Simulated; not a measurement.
# MnGaGe: parallel and opposed starts

Does MnGaGe prefer parallel or opposed moments?

Program: an electronic-structure code. Level of theory: PBE; plane-wave spin-polarised DFT, collinear, PAW, self-consistent single point; PAW set soft_1. Results are calculated unless marked as measured.

## (1) The starting structure

The structure is tetragonal, space group P4/nmm (No. 129). Conventional cell: a = 3.946 Å, b = 3.946 Å, c = 5.911 Å, α = 90.00°, β = 90.00°, γ = 90.00°. Nearest to Mn lie 4 Ge at 2.58 Å and 4 Ga at 2.64 Å and 4 Mn at 2.79 Å. Ga has 5 Ge at 2.50 to 2.79 Å and 4 Mn at 2.64 Å nearest. Ge has 5 Ga at 2.50 to 2.79 Å and 4 Mn at 2.58 Å nearest. Farther neighbours are not listed.

## (2) Order 1, typed as ferro ++

The density is converged from the given moments; the state reached depends on that start.

All moments start parallel, the simplest order.

Contents of input.yaml:

```yaml
crystal:
  lattice:
    - [3.945957, 0.0, 0.0]
    - [0.0, 3.945957, 0.0]
    - [0.0, 0.0, 5.910882]
  atoms:
    - { symbol: Mn, position: [0.0, 0.0, 0.0], spin: 3.5 }
    - { symbol: Mn, position: [0.5, 0.5, 0.0], spin: 3.5 }
    - { symbol: Ga, position: [0.0, 0.5, 0.703773] }
    - { symbol: Ga, position: [0.5, 0.0, 0.296227] }
    - { symbol: Ge, position: [0.0, 0.5, 0.280947] }
    - { symbol: Ge, position: [0.5, 0.0, 0.719053] }
magnetization:
  spin_polarized: true
kpoints:
  mp_grid: { grid: [8, 8, 8] }
hamiltonian:
  xc: pbe
  pseudopotentials: { kind: paw, paw: { folder: soft_1 } }
scf:
  occupations: { method: fermi_dirac, width: 0.05 }
  lower_state_search: "off"
checkpoint:
  write: ground.run
  compress: false
  write_wavefunctions: false
  write_every: 100000
```

Launch:

```bash
> dft run input.yaml --threads 4 --pin off --max-ram 15360MiB --backend cpu --events-out ev --progress --plain --runs-dir out
```

Numbers of over 12 decimals in the logs are rounded to 6 here.

What it wrote:

```text
Engine: dft, aarch64-unknown-linux-gnu
Pseudopotentials: kind: paw
Pseudopotential: Mn, paw, valence charge 15, recommended cutoff 420 eV (normal), soft_1/Mn.paw
Pseudopotential: Ga, paw, valence charge 13, recommended cutoff 420 eV (normal), soft_1/Ga.paw
Pseudopotential: Ge, paw, valence charge 14, recommended cutoff 420 eV (normal), soft_1/Ge.paw
Functional definition: PBE
  parameter kappa = 0.804
  parameter beta = 0.066725
  exchange = pbe_x(kappa = kappa, mu = beta*pi^2/3)
  correlation = pbe_c(beta = beta)
Crystal: 6 atoms, lattice volume = 92.036 Å³
Basis set: ecut = 420 eV, 1803 PW (Γ)
Bands: 55, of which v1, the nominal top of the filled ones, is band 42 counted from 1 (41 counted from 0)
Symmetry: 16 space group operations
Space group: P4/nmm (ITA 129), of the structure as read, at distance tolerance 4.5e-5 Å
Magnetic group: BNS 129.411 (UNI 1071), of the structure as read, at distance tolerance 4.5e-5 Å
k-points: 75 of 512
Non-local potential: Mn, projectors of the file, l = 0: 3, l = 1: 2, l = 2: 3, l = 3: 1
Non-local potential: Ga, projectors of the file, l = 0: 2, l = 1: 2, l = 2: 3, l = 3: 1
Non-local potential: Ge, projectors of the file, l = 0: 2, l = 1: 2, l = 2: 3, l = 3: 1
PAW form: soft (Blöchl's): semilocal exchange-correlation on the pseudo side does not see the compensation charge
PAW one-centre angular grid: Mn, 590 points (default); XC on 64 Gauss nodes
PAW one-centre angular grid: Ga, 590 points (default); XC on 64 Gauss nodes
PAW one-centre angular grid: Ge, 590 points (default); XC on 64 Gauss nodes
Initial density: superposition of atomic densities (chi_scale 0.1, normalization cell)
Starting moments: Σ|m| = 7 μB on 2 of 6 sites
Initial wavefunctions: pseudopotential atomic-orbital guess
Functional: x = pbe(κ = 0.804, μ = 0.219515), c = pbe(β = 0.066725)
SCF iter   1: F=—  HF=-23955.667804 eV  |F-HF|=—  |Δ(HF+E_count)|=         —  Δρ=7.65e-2 (↑2.45e-2 ↓7.65e-2)  dr2=1.59e1  dr2_m=8.88e-1  M=4.881 μB ∫|m|=5.662 μB  β_m=0.30  ethr=3.10e-3  ⟨swp⟩=5.8  Hψ=27710  notcnv=0  defer=26
preconditioner: auto → Kerker (q_TF=auto, 2.687 Å⁻¹)  [metal: Δε(μ)=0.011 eV  Ē_g=16.389 eV  σ=0.050 eV  W_gap=0.06  n_scr=36 (ndim 8)  ℏωp=31.9 eV  f_vac=0.000  D(μ)=2.72/eV (n_scr^D=20)]
spin=Collinear: Kerker preconditioning applied to the charge; magnetization (m = ρ↑ − ρ↓) channel mixes plain (no charge-response kernel on spin).
SCF iter   2: F=—  HF=-23954.646668 eV  |F-HF|=—  |Δ(HF+E_count)|=    1.02e0  Δρ=3.84e-2 (↑3.84e-2 ↓3.48e-2)  dr2=2.62e0  dr2_m=8.84e-1  M=4.991 μB ∫|m|=5.841 μB  β_m=0.30  ethr=3.10e-3  ⟨swp⟩=2.7  Hψ=13498  notcnv=0  defer=651
Mixer restart at iter 2: flushing history
spin-set hold released at iteration 2 (the charge has settled, or the pull on large starting moments outlasts its swing): the magnetisation degrees of freedom join the quasi-Newton model from the next iteration; the mixer history was flushed
SCF iter   3: F=—  HF=-23954.530473 eV  |F-HF|=—  |Δ(HF+E_count)|=   1.16e-1  Δρ=3.15e-2 (↑2.64e-2 ↓3.15e-2)  dr2=2.19e0  dr2_m=5.59e-1  M=4.847 μB ∫|m|=5.710 μB  β_m=0.65  ethr=3.10e-3  ⟨swp⟩=2.0  Hψ=9987  notcnv=0  defer=638
SCF iter   4: F=—  HF=-23954.747358 eV  |F-HF|=—  |Δ(HF+E_count)|=   2.17e-1  Δρ=4.86e-2 (↑4.86e-2 ↓1.82e-2)  dr2=3.52e0  dr2_m=2.06e-1  M=4.333 μB ∫|m|=5.063 μB  β_m=0.47  ethr=2.61e-3  ⟨swp⟩=2.8  Hψ=10912  notcnv=0  defer=638
SCF iter   5: F=—  HF=-23954.329676 eV  |F-HF|=—  |Δ(HF+E_count)|=   4.18e-1  Δρ=7.83e-3 (↑7.83e-3 ↓3.67e-3)  dr2=1.03e-1  dr2_m=6.06e-3  M=4.294 μB ∫|m|=5.029 μB  β_m=0.74  ethr=2.61e-3  ⟨swp⟩=2.2  Hψ=12067  notcnv=0  defer=587
SCF iter   6: F=—  HF=-23954.326862 eV  |F-HF|=—  |Δ(HF+E_count)|=   2.81e-3  Δρ=1.91e-3 (↑1.52e-3 ↓1.91e-3)  dr2=1.35e-2  dr2_m=1.60e-3  M=4.315 μB ∫|m|=4.996 μB  β_m=0.76  ethr=1.22e-4  ⟨swp⟩=2.0  Hψ=9556  notcnv=0  defer=587
SCF iter   7: F=—  HF=-23954.326387 eV  |F-HF|=—  |Δ(HF+E_count)|=   4.74e-4  Δρ=1.47e-3 (↑9.18e-4 ↓1.47e-3)  dr2=6.70e-3  dr2_m=1.17e-4  M=4.276 μB ∫|m|=4.933 μB  β_m=0.86  ethr=1.61e-5  ⟨swp⟩=2.0  Hψ=12851  notcnv=0  defer=587
SCF iter   8: F=—  HF=-23954.326270 eV  |F-HF|=—  |Δ(HF+E_count)|=   1.17e-4  Δρ=5.46e-4 (↑4.78e-4 ↓5.46e-4)  dr2=1.06e-3  dr2_m=7.44e-6  M=4.260 μB ∫|m|=4.908 μB  β_m=0.86  ethr=7.98e-6  ⟨swp⟩=2.0  Hψ=10245  notcnv=0  defer=587
SCF iter   9: F=—  HF=-23954.326098 eV  |F-HF|=—  |Δ(HF+E_count)|=   1.72e-4  Δρ=2.92e-4 (↑2.54e-4 ↓2.92e-4)  dr2=3.00e-4  dr2_m=9.25e-7  M=4.249 μB ∫|m|=4.891 μB  β_m=0.93  ethr=1.27e-6  ⟨swp⟩=2.0  Hψ=12769  notcnv=0  defer=587
SCF iter  10: F=—  HF=-23954.326102 eV  |F-HF|=—  |Δ(HF+E_count)|=   3.74e-6  Δρ=1.01e-4 (↑1.01e-4 ↓9.76e-5)  dr2=4.22e-5  dr2_m=2.60e-8  M=4.251 μB ∫|m|=4.894 μB  β_m=0.94  ethr=3.57e-7  ⟨swp⟩=1.2  Hψ=7705  notcnv=0  defer=587
SCF iter  11: F=—  HF=-23954.326108 eV  |F-HF|=—  |Δ(HF+E_count)|=   5.59e-6  Δρ=2.69e-5 (↑2.29e-5 ↓2.69e-5)  dr2=1.32e-6  dr2_m=5.45e-8  M=4.252 μB ∫|m|=4.895 μB  β_m=0.76  ethr=5.02e-8  ⟨swp⟩=2.0  Hψ=10131  notcnv=0  defer=587
SCF iter  12: F=—  HF=-23954.326106 eV  |F-HF|=—  |Δ(HF+E_count)|=   1.23e-6  Δρ=2.57e-5 (↑2.57e-5 ↓8.46e-6)  dr2=1.14e-6  dr2_m=7.59e-8  M=4.252 μB ∫|m|=4.895 μB  β_m=0.88  ethr=1.57e-9  ⟨swp⟩=2.0  Hψ=12789  notcnv=0  defer=587
SCF iter  13: F=-23954.326106 eV  HF=-23954.326106 eV  |F-HF|=1.67e-9  |Δ(HF+E_count)|=   6.04e-9  Δρ=5.48e-6 (↑4.45e-6 ↓5.48e-6)  dr2=5.38e-8  dr2_m=1.31e-8  M=4.252 μB ∫|m|=4.895 μB  ethr=1.19e-10  ⟨swp⟩=1.8  Hψ=17746  notcnv=0
SCF 1 converged in 13 iterations: F = -23954.326106 eV  dr2 = 5.38e-8
  greatest PAW one-centre occupation: 1.000 electrons in one spin orbital (limit 2), on the Mn atom at site 1 (counted from 0), in its partial waves of l = 0
SCF converged after 13 iterations
Magnetization: 4.2518 μB (44.1259 up, 39.8741 down)
Absolute magnetization: 4.8977 μB (∫|ρ↑−ρ↓|, with the PAW one-centre terms)
Spin contamination: 0.1852 ħ² per cell (⟨S²⟩ above its minimum at these occupations)
Per-site moments (μB) at R_I (Å): [(2.188108, 1.063769), (2.188108, 1.063769), (-0.028127, 1.030951), (-0.028127, 1.030951), (-0.059029, 1.030951), (-0.059029, 1.030951)]
Free energy (F): -23954.326106 eV
Harris-Foulkes:  -23954.326106 eV  (|F-HF|=1.67e-9)
Internal energy: -23954.299532 eV  (E = F + TS)
E sigma→0 (E₀):  -23954.312819 eV
Entropy (-TS):   -0.026574 eV (-4.429 meV/atom)
Fermi energy:    13.583422 eV
--- Per-component energies (eV) ---
  E_band       = -661.561960
  E_kinetic    = 1050.584491
  E_local      = -10821.575034  (includes V_loc(G=0)·N_el)
  E_nonlocal   = 1168.778776
  E_hartree    = 5281.928970
  E_xc         = -490.713319
  E_vxc        = -524.697596  (∫ρ·V_xc dr)
  E_paw        = -10665.271847  (= ΣΔE_a)
  E_vpaw       = -2098.506149  (= ΣTr[D̂ρ^β])
  E_aug_tail   = -0.000215  (compensation charges beyond the density's cutoff)
  E_ewald      = -9478.031355
  E_smearing   = -0.026574  (= −TS)
  E_closure    = -0.000000  (closes the sum)
  Σ components = -23954.326106   (vs F -23954.326106, Δ=0.00e0)
```

Elapsed: 16 s, on 4 threads of Arm Neoverse V1, shared host; peak memory 0.77 GiB; 61 s of CPU time.

Reading the cycles: dr2 is the Hartree energy of the density residual (eV), the measure of convergence; HF is the Harris–Foulkes estimate of the energy, which meets the free energy F at convergence.

Site moment by atom:

| atom | site moment (μB) |
| --- | --- |
| Mn1 | 2.19 |
| Mn2 | 2.19 |
| Ga3 | -0.03 |
| Ga4 | -0.03 |
| Ge5 | -0.06 |
| Ge6 | -0.06 |

The run ends ferromagnetic, with moments up to 2.19 μB.

## (3) Start 2: antiferro +−

Opposed moments come next; the k mesh has the same density, so that energies compare.

Edit input.yaml of step 2 so:

```diff
@@ -7,3 +7,3 @@
     - { symbol: Mn, position: [0.0, 0.0, 0.0], spin: 3.5 }
-    - { symbol: Mn, position: [0.5, 0.5, 0.0], spin: 3.5 }
+    - { symbol: Mn, position: [0.5, 0.5, 0.0], spin: -3.5 }
     - { symbol: Ga, position: [0.0, 0.5, 0.703773] }
```

What it wrote:

```text
[...]
Crystal: 6 atoms, lattice volume = 92.036 Å³
Basis set: ecut = 420 eV, 1803 PW (Γ)
Bands: 55, of which v1, the nominal top of the filled ones, is band 42 counted from 1 (41 counted from 0)
Symmetry: 8 space group operations
[...]
k-points: 75 of 512 (time reversal used)
[...]
Starting moments: Σ|m| = 7 μB on 2 of 6 sites
Starting magnetic order: antiferromagnet; an inversion exchanges its spin sublattices: spin-degenerate at every k-point
[...]
SCF iter   1: F=—  HF=-23955.614967 eV  |F-HF|=—  |Δ(HF+E_count)|=         —  Δρ=5.74e-2 (↑5.74e-2 ↓5.74e-2)  dr2=1.61e1  dr2_m=9.27e-1  M=0.000 μB ∫|m|=5.635 μB  β_m=0.30  ethr=3.10e-3  ⟨swp⟩=5.3  Hψ=27003  notcnv=0  defer=176
[...]
SCF iter  17: F=-23954.132762 eV  HF=-23954.132762 eV  |F-HF|=8.48e-10  |Δ(HF+E_count)|=   3.27e-9  Δρ=7.55e-7 (↑7.55e-7 ↓4.60e-7)  dr2=1.65e-9  dr2_m=8.71e-11  M=-0.000 μB ∫|m|=5.777 μB  ethr=4.95e-11  ⟨swp⟩=1.0  Hψ=17162  notcnv=0
SCF 1 converged in 17 iterations: F = -23954.132762 eV  dr2 = 1.65e-9
[...]
SCF converged after 17 iterations
an eigenvalue changed by more than its tolerance at an iteration that met the thresholds in force, so the SCF went on 1 time: the last check found none over its tolerance
Magnetization: -0.0000 μB (42.0000 up, 42.0000 down)
Absolute magnetization: 5.7872 μB (∫|ρ↑−ρ↓|, with the PAW one-centre terms)
[...]
Per-site moments (μB) at R_I (Å): [(2.561483, 1.063769), (-2.561488, 1.063769), (-1.956557317370946e-8, 1.030951), (-1.9565572717610873e-8, 1.030951), (3.3725451928843453e-7, 1.030951), (3.3725451938576576e-7, 1.030951)]
Free energy (F): -23954.132762 eV
[...]
Internal energy: -23954.104219 eV  (E = F + TS)
E sigma→0 (E₀):  -23954.118490 eV
Entropy (-TS):   -0.028543 eV (-4.757 meV/atom)
Fermi energy:    13.470340 eV
[...]
```

Wall time 35 s (4 threads); peak memory 0.77 GiB.

Site moment by atom:

| atom | site moment (μB) |
| --- | --- |
| Mn1 | 2.56 |
| Mn2 | -2.56 |
| Ga3 | 0.00 |
| Ga4 | 0.00 |
| Ge5 | 0.00 |
| Ge6 | 0.00 |

The run ends antiferromagnetic, with moments up to 2.56 μB, 32.2 meV an atom above the first run in free energy.

## (4) Order 3, typed as antiferro q=(0,1/2,0) +−+−

Wavevectors q are in fractions of the reciprocal vectors of the first cell as typed.

This order needs a doubled cell of 12 atoms.

input.yaml, the sections that differ from step 3:

```yaml
crystal:
  lattice:
    - [3.945957, 0.0, 0.0]
    - [0.0, 7.891914, 0.0]
    - [0.0, 0.0, 5.910882]
  atoms:
    - { symbol: Mn, position: [0.0, 0.0, 0.0], spin: 3.5 }
    - { symbol: Mn, position: [0.0, 0.5, 0.0], spin: -3.5 }
    - { symbol: Mn, position: [0.5, 0.25, 0.0], spin: 3.5 }
    - { symbol: Mn, position: [0.5, 0.75, 0.0], spin: -3.5 }
    - { symbol: Ga, position: [0.0, 0.25, 0.703773] }
    - { symbol: Ga, position: [0.0, 0.75, 0.703773] }
    - { symbol: Ga, position: [0.5, 0.0, 0.296227] }
    - { symbol: Ga, position: [0.5, 0.5, 0.296227] }
    - { symbol: Ge, position: [0.0, 0.25, 0.280947] }
    - { symbol: Ge, position: [0.0, 0.75, 0.280947] }
    - { symbol: Ge, position: [0.5, 0.0, 0.719053] }
    - { symbol: Ge, position: [0.5, 0.5, 0.719053] }
kpoints:
  mp_grid: { grid: [8, 4, 8] }
# magnetization, hamiltonian, scf, checkpoint: as in step 3
```

What it wrote:

```text
[...]
Crystal: 12 atoms, lattice volume = 184.072 Å³
Basis set: ecut = 420 eV, 3613 PW (Γ)
Bands: 110, of which v1, the nominal top of the filled ones, is band 84 counted from 1 (83 counted from 0)
Symmetry: 4 space group operations
[...]
k-points: 90 of 256
[...]
Starting moments: Σ|m| = 14 μB on 4 of 12 sites
[...]
Free energy (F): -47908.410028 eV
[...]
Internal energy: -47908.359298 eV  (E = F + TS)
E sigma→0 (E₀):  -47908.384663 eV
Entropy (-TS):   -0.050731 eV (-4.228 meV/atom)
Fermi energy:    13.482437 eV
[...]
[key lines of the parts left out:]
SCF converged after 14 iterations
Magnetization: 0.0000 μB (84.0000 up, 84.0000 down)
```

Elapsed: 43 s, on 4 threads; peak memory 2.2 GiB.

Site moment by atom:

| atom | site moment (μB) |
| --- | --- |
| Mn1 | 2.30 |
| Mn2 | -2.30 |
| Mn3 | 2.30 |
| Mn4 | -2.30 |
| Ga5 | -0.01 |
| Ga6 | 0.01 |
| Ga7 | -0.01 |
| Ga8 | 0.01 |
| Ge9 | -0.02 |
| Ge10 | 0.02 |
| Ge11 | -0.02 |
| Ge12 | 0.02 |

The run ends antiferromagnetic, with moments up to 2.30 μB, 20.2 meV an atom above the first run in free energy.

## (5) Run 4 (antiferro q=(0,0,1/2) +−−+)

The density is converged from the given moments; the state reached depends on that start.

The cell is doubled to 12 atoms to hold this order.

This run holds the same structure in another cell (b 7.892 → 3.946 Å, c 5.911 → 11.822 Å).

input.yaml, the sections that differ from step 4:

```yaml
crystal:
  lattice:
    - [3.945957, 0.0, 0.0]
    - [0.0, 3.945957, 0.0]
    - [0.0, 0.0, 11.821764]
  atoms:
    - { symbol: Mn, position: [0.0, 0.0, 0.0], spin: 3.5 }
    - { symbol: Mn, position: [0.0, 0.0, 0.5], spin: -3.5 }
    - { symbol: Mn, position: [0.5, 0.5, 0.0], spin: -3.5 }
    - { symbol: Mn, position: [0.5, 0.5, 0.5], spin: 3.5 }
    - { symbol: Ga, position: [0.0, 0.5, 0.3518865] }
    - { symbol: Ga, position: [0.0, 0.5, 0.8518865] }
    - { symbol: Ga, position: [0.5, 0.0, 0.1481135] }
    - { symbol: Ga, position: [0.5, 0.0, 0.6481135] }
    - { symbol: Ge, position: [0.0, 0.5, 0.1404735] }
    - { symbol: Ge, position: [0.0, 0.5, 0.6404735] }
    - { symbol: Ge, position: [0.5, 0.0, 0.3595265] }
    - { symbol: Ge, position: [0.5, 0.0, 0.8595265] }
kpoints:
  mp_grid: { grid: [8, 8, 4] }
# magnetization, hamiltonian, scf, checkpoint: as in step 4
```

What it wrote:

```text
[...]
Crystal: 12 atoms, lattice volume = 184.072 Å³
Basis set: ecut = 420 eV, 3615 PW (Γ)
Bands: 110, of which v1, the nominal top of the filled ones, is band 84 counted from 1 (83 counted from 0)
Symmetry: 16 space group operations
[...]
k-points: 45 of 256
[...]
Starting moments: Σ|m| = 14 μB on 4 of 12 sites
[...]
Free energy (F): -47908.068753 eV
[...]
Internal energy: -47907.994004 eV  (E = F + TS)
E sigma→0 (E₀):  -47908.031379 eV
Entropy (-TS):   -0.074749 eV (-6.229 meV/atom)
Fermi energy:    13.445884 eV
[...]
[key lines of the parts left out:]
SCF converged after 14 iterations
Magnetization: 0.0000 μB (84.0000 up, 84.0000 down)
```

Run time: 23 s. Hardware: 4 threads; peak memory 1.4 GiB.

The run ends antiferromagnetic, with moments up to 2.52 μB, 48.6 meV an atom above the first run in free energy.

[end of part 1 of 2]

[Logs and program files are shortened in this print: banners, set-up blocks, solver, clock and traceback lines can be left out without a mark of their own.]

[Logs are printed without paths, hosts, clocks, repeated set-up lines and the standing remarks that a program may print on its own settings, such as how far it seeks lower states.]

[Hosts, paths, dates, database ids (printed as entryN), source tags and the programs' standing remarks are cut or masked in the printed files.]

[Where a cell is said to come from a database of computed structures, the database is the Materials Project.]
